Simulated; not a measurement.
## Amorphous Si (132 atoms): cost and accuracy of settings

The cell holds 132 atoms: 132 Si. Its edges and angles: a = 13.966 Å, b = 13.966 Å, c = 13.966 Å, α = 90.0°, β = 90.0°, γ = 90.0°. 132 atoms (132 Si) placed at random at 2.26 g/cm^3, melted at 2500 K for 20 ps at fixed volume with the modified Tersoff potential (Kumagai, Izumi, Hara and Sakai, Comput. Mater. Sci. 39, 457 (2007)). Quenched from 2500 K to 300 K at 20 K/ps and fixed volume, held 5 ps. The density is a measured one.

```yaml
method: Kohn-Sham DFT, PBE, PAW (set soft_2), plane waves (and 5 further levels or steps)
program: unnamed code
settings_of_one_run: cutoff 420 eV, 1×1×1 k-mesh, Gaussian occupations, smearing width 0.025 eV, threads 4, repeats 1×1×1, PAW set soft 2
cost: 10 runs, 34 min in all on 4 threads of Arm Neoverse V1, shared host (the runs of this entry)
notes: One k-point samples the zone, so gaps and level spacings can miss the band edges. At 132 atoms the fastest of the runs at a preset level, support functions low, takes roughly 2.0 times the time of plane waves (whose run also made extra analyses, so the like-for-like ratio is larger), in 10 SCF cycles against 10. The pressure of a single frame lacks the kinetic term. Only the Γ point is sampled in the main run, in a cell whose shortest periodic width is 14 Å.
free_energy_per_atom: -635.5514 eV/atom
pressure: -0.4468 GPa
r_m_s_force_component: 0.4785 eV/Å
spacing_of_highest_filled_and_lowest_empty_level: 0.0747 eV
wall_time_of_the_10_dft_runs: 34 min
```

Tightening the reference moves its forces by 0.014 % with a cutoff of 600 eV and 14 % with the k-mesh 2×2×2, so it isn't converged in k-sampling. Of the other numerical variants, crystal.symmetry.detect = false (1.0e-4 %), support functions high (0.019 %) and support functions low (0.072 %) stay within 1 % of the reference. Among the changes of functional, dispersion, potentials or spin set against this reference, functional r2SCAN (500 eV) moves the forces most, by 66 meV/Å r.m.s. (14 %).

[Logs are printed without paths, hosts, clocks, repeated set-up lines and the standing remarks that a program may print on its own settings, such as how far it seeks lower states.]

[Hosts, paths, dates, database ids (printed as entryN), source tags and the programs' standing remarks are cut or masked in the printed files.]
